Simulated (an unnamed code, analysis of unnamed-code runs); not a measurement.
## MgH2 (P4_2/mnm):V_H, energy along the line between two charge states (+1/0)

Aim: the energy curves of two charge states of V_H in MgH2 (P4_2/mnm) along the line between their structures, and what follows for transitions and capture. Model: a cell of 72 host atoms with 1 H taken out, both states relaxed beforehand.

Method: plane-wave PAW DFT, PBEsol; two charge states of a defect supercell on the line between their minima, with what follows for optical transitions and capture, in the unnamed code.

This is a report of a sequence of runs, with most program output left out.

## 1. The starting structure

The cell holds 71 atoms: 24 Mg and 47 H. Cell: a = 8.954 Å, b = 8.954 Å, c = 9.023 Å, α = 90.0°, β = 90.0°, γ = 90.0°. It derives from MgH2 (space group P4_2/mnm). Nearest the centre at fractional (0.402, 0.598, 0.500): Mg25 at 1.92 Å, Mg67 at 1.96 Å, Mg61 at 1.96 Å, H47 at 2.45 Å, H32 at 2.73 Å, H70 at 2.73 Å, H34 at 2.73 Å, H27 at 2.73 Å.

The host's dielectric constants go in as inputs: (4.16, 4.16, 4.21) for the electrons alone, (11.89, 11.89, 8.50) with the ions, from a response run on this crystal (DFPT, PBEsol) at that run's own cell.

The cell's shortest repeat is 9.0 Å.

Found beforehand by place-levels on the two relaxed states: the level (+1/0) lies 2.51 eV above the valence top of a gap of 3.47 eV (PBEsol).

## 2. Charge 0 at its own minimum

This point is the zero of the line: the relaxed structure of the state that holds the electron.

File cc1.q0_M1.l0/input.yaml:

```yaml
crystal:
  lattice:
    - [8.95437031, 0.0, 0.0]
    - [0.0, 8.95437031, 0.0]
    - [0.0, 0.0, 9.0232221]
  atoms:
    - { symbol: Mg, position: [0.24884051627, 0.2497547951, 0.16625595104] }
    - { symbol: Mg, position: [-0.00024034192, -0.00016083123, -0.00027960694] }
[... 3 atom lines left out ...]
    - { symbol: H, position: [0.09694519403, 0.40270876412, 0.16630941194] }
    - { symbol: Mg, position: [0.24916979826, 0.25152209988, 0.49972577543] }
[... 1 atom line left out ...]
    - { symbol: H, position: [0.34609483721, 0.34877517227, 0.33261699912] }
    - { symbol: H, position: [0.40126908149, 0.0983149962, 0.49970364349] }
[... 1 atom line left out ...]
    - { symbol: H, position: [0.09503450124, 0.40158232407, 0.49970612614] }
[... 2 atom lines left out ...]
    - { symbol: H, position: [0.34614554739, 0.34874567647, 0.66683234653] }
[... 2 atom lines left out ...]
    - { symbol: H, position: [0.09695214617, 0.40271528004, 0.83307837267] }
    - { symbol: Mg, position: [0.24985786173, 0.74975154788, 0.16640611083] }
[... 2 atom lines left out ...]
    - { symbol: H, position: [0.40188596828, 0.59767850453, 0.16547227257] }
[... 2 atom lines left out ...]
    - { symbol: Mg, position: [0.25015791721, 0.74949187929, 0.49970784782] }
    - { symbol: Mg, position: [-0.00099158227, 0.50021191551, 0.33296761147] }
    - { symbol: H, position: [0.34800264859, 0.8470590058, 0.33343384411] }
    - { symbol: H, position: [0.15253784724, 0.65165718796, 0.33342632112] }
    - { symbol: H, position: [0.09770694199, 0.90189883497, 0.49971014828] }
    - { symbol: Mg, position: [0.24984291691, 0.7497085195, 0.833019052] }
    - { symbol: Mg, position: [-0.00101062121, 0.50021973019, 0.6664257992] }
    - { symbol: H, position: [0.34795791491, 0.84707917215, 0.66599915834] }
    - { symbol: H, position: [0.40191585491, 0.59766633689, 0.83393819004] }
    - { symbol: H, position: [0.15256938978, 0.6516238767, 0.66596644874] }
[... 6 atom lines left out ...]
    - { symbol: H, position: [0.5974004575, 0.4021978732, 0.16623535676] }
    - { symbol: Mg, position: [0.74974838804, 0.2499326578, 0.49970157957] }
    - { symbol: Mg, position: [0.49943148305, 0.00063968295, 0.33298513365] }
[... 3 atom lines left out ...]
    - { symbol: H, position: [0.59540658351, 0.40425927222, 0.49969617949] }
[... 1 atom line left out ...]
    - { symbol: Mg, position: [0.49940458402, 0.0006306646, 0.66643195189] }
[... 3 atom lines left out ...]
    - { symbol: H, position: [0.59741254688, 0.4021707271, 0.83319916376] }
[... 5 atom lines left out ...]
    - { symbol: H, position: [0.59694188733, 0.90270333358, 0.16633616548] }
    - { symbol: Mg, position: [0.7480884428, 0.75044592773, 0.4997264699] }
    - { symbol: Mg, position: [0.49965387424, 0.49995527738, 0.33131695557] }
[... 1 atom line left out ...]
    - { symbol: H, position: [0.90134404845, 0.59838555265, 0.49970090435] }
    - { symbol: H, position: [0.65084984699, 0.65348289735, 0.33261907171] }
    - { symbol: H, position: [0.5980277785, 0.9045736353, 0.49971382141] }
    - { symbol: Mg, position: [0.74984860785, 0.75078717386, 0.83318354397] }
    - { symbol: Mg, position: [0.49970698875, 0.49990811577, 0.6681124649] }
[... 2 atom lines left out ...]
    - { symbol: H, position: [0.65084361607, 0.65348572933, 0.66683999776] }
    - { symbol: H, position: [0.59692452557, 0.9026943036, 0.83308420374] }
  host:
    repeats: [2, 2, 3]
    atoms:
      - { symbol: Mg, position: [0.5, 0.5, 0.5] }
      - { symbol: Mg, position: [0.0, 0.0, 0.0] }
      - { symbol: H, position: [0.69554375, 0.69554375, 0.0] }
      - { symbol: H, position: [0.80445625, 0.19554375, 0.5] }
      - { symbol: H, position: [0.30445625, 0.30445625, 0.0] }
      - { symbol: H, position: [0.19554375, 0.80445625, 0.5] }
basis:
  ecutwfc: 420
  xc_grid: 2
hamiltonian:
  xc: pbesol
kpoints:
  mp_grid: { grid: [1, 1, 1] }
magnetization:
  spin_polarized: true
  initial_magnetization: 1
  spin_locking: { lock_magnetization: hard }
scf:
  occupations: { method: fermi_dirac, width: 0.01 }
  max_iter: 60
output:
  forces: true
  charged_corrections:
    epsilon: [4.16, 4.16, 4.21]
    static_epsilon: [11.89, 11.89, 8.5]
    defect_position: [0.402228, 0.597772, 0.5]
  eigenvalues: true
checkpoint:
  read: "../q0_M1.relax_smeared.run"
  write: "../cc1.q0_M1.l0.run"
  compress: false
  write_wavefunctions: false
  write_every: 100000
```

Command:

```console
dft run input.yaml --threads 4 --pin off --max-ram 7536MiB --backend cpu --events-out ev --progress --plain --runs-dir out
```

Wall time 3.4 s (4 threads of Intel Xeon Platinum 8488C (Sapphire Rapids), shared host); peak memory 1.1 GiB; 12 s of CPU time.

## 3. Points between and beyond the minima

The two minima differ in many coordinates; the straight line between them reduces these to one, along which both energy curves can be drawn. Points beyond both ends test how harmonic the wells are.

Structures on the straight line R(λ) = R₀ + λ (R₁ − R₀), with the centre of mass held: λ = 0 is the minimum of charge 0, λ = 1 that of charge +1. Each run starts from a saved state.

One of them, charge +1, at λ = -0.4:

The input cc1.qp1.lm0.4/input.yaml repeats cc1.q0_M1.l0/input.yaml but for the atoms, which stand at λ = -0.4, and these sections:

```yaml
total_charge: 1
output:
  forces: true
  charged_corrections:
    epsilon: [4.16, 4.16, 4.21]
    static_epsilon: [11.89, 11.89, 8.5]
    defect_position: [0.402228, 0.597772, 0.5]
checkpoint:
  read: "../qp1.relax_smeared.run"
  write: "../cc1.qp1.lm0.4.run"
  compress: false
  write_wavefunctions: false
  write_every: 100000
```

Left out against it: magnetization.

It took 3 s on 4 threads; peak memory 0.79 GiB.

One of them, charge 0, moment 1, at λ = -0.4:

The input cc1.q0_M1.lm0.4/input.yaml has the atoms of cc1.qp1.lm0.4/input.yaml; these sections differ:

```yaml
magnetization:
  spin_polarized: true
  initial_magnetization: 1
  spin_locking: { lock_magnetization: hard }
checkpoint:
  read: "../q0_M1.relax_smeared.run"
  write: "../cc1.q0_M1.lm0.4.run"
  compress: false
  write_wavefunctions: false
  write_every: 100000
```

Left out against it: total_charge.

Run time: 8 s. Hardware: 4 threads; peak memory 1.2 GiB.

Energies over each state's lowest point (eV):

```csv
λ,Q (amu½ Å),charge +1,"charge 0, moment 1"
-0.4,-1.018,1.3857,0.1255
0,0.000,0.6974,0.0000
0.5,1.273,0.1716,0.1659
1,2.546,0.0000,0.6047
1.4,3.564,0.1069,1.1068
```

The 10 points took 49 s together, 4.1 s each at the median.

On a common scale the upper curve is charge +1 with an electron at the conduction bottom, so its minimum is set 0.97 eV (gap less level) over that of charge 0.

## 4. Configuration-coordinate diagram

Each curve is fitted by a parabola E = ½ Ω² Q² through its own minimum; ħΩ is the phonon energy of the one effective mode and S = relaxation energy / ħΩ its Huang–Rhys factor.

ΔQ = 2.546 amu½ Å, ΔR = 0.665 Å, so the mode's mass is 14.7 amu. Point groups read at 0.1 Å tolerance: mm2 (lower state), mm2 (upper state).

```csv
state,ħΩ (meV),relaxation energy (eV),S,largest miss of the parabola (meV)
charge +1,30.2,0.697,23.13,7.2
"charge 0, moment 1",27.2,0.605,22.20,33.5
```

The fit is rough: for the lower state it misses by up to 33 meV, the two points next to the minimum give ħΩ = 30 meV, and relaxation energy and ΔQ alone give 28 meV.

Move from the lower to the upper state's minimum by atom:

```
atom   x (Å)   y (Å)   z (Å)   size
Mg25  -0.212   0.212   0.000  0.300
Mg61   0.162  -0.162  -0.131  0.264
Mg67   0.160  -0.161   0.131  0.262
 H29  -0.122   0.119   0.000  0.170
 H41   0.046  -0.048  -0.123  0.140
 H53   0.047  -0.047   0.121  0.138
 H34   0.051  -0.032  -0.066  0.089
 H27   0.031  -0.049   0.066  0.088
 H28   0.049  -0.031   0.065  0.087
 H32   0.030  -0.048  -0.065  0.086
 H44  -0.067   0.047   0.002  0.082
Mg14  -0.056   0.055   0.025  0.082
```

## 5. Vertical changes of charge, corrected

In an optical transition the ions can't follow, so only the electrons screen the change of charge; place-levels corrects the end points with that in mind.

File cc1.vertical.yaml:

```yaml
host:
  run: host.point.run
  levels_from: { run: edges.point.run }
states: [qp1.point.run, q0_M1.point.run]
geometry_from:
  qp1.point.run: qp1.relax_smeared.run
  q0_M1.point.run: q0_M1.relax_smeared.run
  host.point.run: host.relax.run
  cc1.qp1.l1.run: qp1.relax_smeared.run
  cc1.q0_M1.l0.run: q0_M1.relax_smeared.run
chemical_potentials:
  H:
    energy: -15.609288
    dataset: "<sha256 of the dataset>"
epsilon: [4.16, 4.16, 4.21]
static_epsilon: [11.89, 11.89, 8.5]
vertical:
  - { from: cc1.qp1.l1.run, to: cc1.q0_M1.l1.run, alignment: { sites: { defect_position: [0.402228, 0.597772, 0.5] } } }
  - { from: cc1.q0_M1.l0.run, to: cc1.qp1.l0.run, alignment: { sites: { defect_position: [0.402228, 0.597772, 0.5] } } }
```

Command:

```console
dft place-levels cc1.vertical.yaml -- --threads 4 --pin off --max-ram 7536MiB
```

Wall time 0.43 s (4 threads).

Vertical changes of charge, corrected (eV). The first two columns give the cost with the electron taken from or given to that edge; the vertical level is the first column, with its sign turned where an electron leaves. One-particle levels count from the valence top, with their correction in brackets; a star marks one that the program finds not clear of the host's bands.

```csv
charges,"cost, electron at the valence top","cost, electron at the conduction bottom",correction,"one-particle level, first charge",second charge
+1 to 0,3.41,-0.07,0.11,2.97 (-0.37),4.00 (+0.60) *
0 to +1,-1.50,1.97,0.49,2.26 (+0.01),0.94 (-0.99)
```

## 6. Orbitals for the electron–phonon coupling

The coupling needs overlaps of orbitals at neighbouring structures, which the program takes from norm-conserving runs with a tight threshold. They are made at the minimum of charge 0, the less charged state, and at four steps along the line, two short and two twice as long. The cutoff is set under the files' recommended 1143 eV to save time; its effect on the coupling is not tested here.

The input cc1.nc0/input.yaml has the atoms of cc1.q0_M1.l0/input.yaml; these sections differ:

```yaml
crystal:
  symmetry: { detect: false }
basis:
  xc_grid: 2
  ecutwfc: 820
hamiltonian:
  xc: pbesol
  pseudopotentials: { kind: nc }
scf:
  occupations: { method: fermi_dirac, width: 0.01 }
  max_iter: 120
  lower_state_search: "off"
  n_extra_bands: 63
  convergence: { dr2_threshold: "1.0e-12 eV" }
output:
  orbitals: { bands: [v30, c30], seedname: "../cc1.nc0" }
  eigenstates: { localisation: true }
checkpoint:
  write: "../cc1.nc0.run"
  compress: false
  write_wavefunctions: true
  write_every: 100000
```

Left out against it: crystal.host.

Command:

```console
dft run input.yaml --threads 4 --pin off --max-ram 7536MiB --backend cpu --events-out ev --progress --plain --runs-dir out
```

Run time: 16 s. Hardware: 4 threads; peak memory 2.2 GiB.

Levels next to the filling edge (bands from 0):

```
spin  band  energy (eV)  occupation  spread over (atoms)
down   137        1.530        1.00                 17.6
down   138        1.533        1.00                 17.9
down   139        1.535        1.00                 17.4
down   140        1.535        1.00                 18.1
down   141        1.537        1.00                 17.2
down   142        1.538        1.00                 17.5
down   143        5.306        0.00                 16.7
down   144        6.405        0.00                 58.5
down   145        6.938        0.00                 52.8
down   146        6.955        0.00                 39.0
down   147        6.958        0.00                 40.0
  up   138        1.516        1.00                 17.4
  up   139        1.519        1.00                 18.5
  up   140        1.523        1.00                 17.5
  up   141        1.524        1.00                 19.6
  up   142        1.530        1.00                 17.5
  up   143        4.219        1.00                 12.1
  up   144        6.367        0.00                 58.9
  up   145        6.927        0.00                 53.7
  up   146        6.944        0.00                 46.0
  up   147        6.946        0.00                 39.8
  up   148        6.947        0.00                 47.9
```

The displaced runs:

```csv
Q (amu½ Å),outcome,energy less the first (meV),time
-0.2550,converged,7.35,18 s
-0.1275,converged,1.74,15 s
0.1275,converged,2.02,17 s
0.2550,converged,7.69,16 s
```

## 7. The coupling

The slope of the matrix element between the defect level and the band-edge states, along the line, is the coupling that drives capture.

File cc1.yaml:

```yaml
reference: cc1.nc0.orbitals
displaced: [cc1.nc1.orbitals, cc1.nc2.orbitals, cc1.nc3.orbitals, cc1.nc4.orbitals]
states: [v8, c8]
```

Command:

```console
dft overlap-orbitals cc1.yaml
```

The job ended after 0.42 s (4 threads).

W = d⟨defect|H|band⟩/dQ in eV amu⁻½ Å⁻¹, root mean square over the states named: the first spread-out states under and over the defect level, with partners within 0.06 eV, five at most; they need not be the host's band edges:

```csv
carrier,spin,defect level,edge states,|W|,|W| with the projectors' correction,fit error,slope of the defect level (same unit)
hole,up,v1,v2 v3 v4 v5 v6,0.00476,0.00349,4.1e-6,0.534
electron,up,v1,c1,5.4e-5,5.4e-5,4.8e-7,0.534
```

The largest couplings of the defect level to single states of the window: c8 (+2.80 eV) 0.066, c2 (+2.71 eV) 0.015, c7 (+2.73 eV) 0.012, v5 (-2.70 eV) 0.0078, c4 (+2.73 eV) 0.0019.

[end of part 1 of 2]

[Logs are printed without paths, hosts, clocks, repeated set-up lines and the standing remarks that a program may print on its own settings, such as how far it seeks lower states.]

[Hosts, paths, dates, database ids (printed as entryN), source tags and the programs' standing remarks are cut or masked in the printed files.]

[For some hosts the program warned that the k-mesh of the response run may be too coarse for force constants and the static dielectric constant; such warnings are not shown here.]
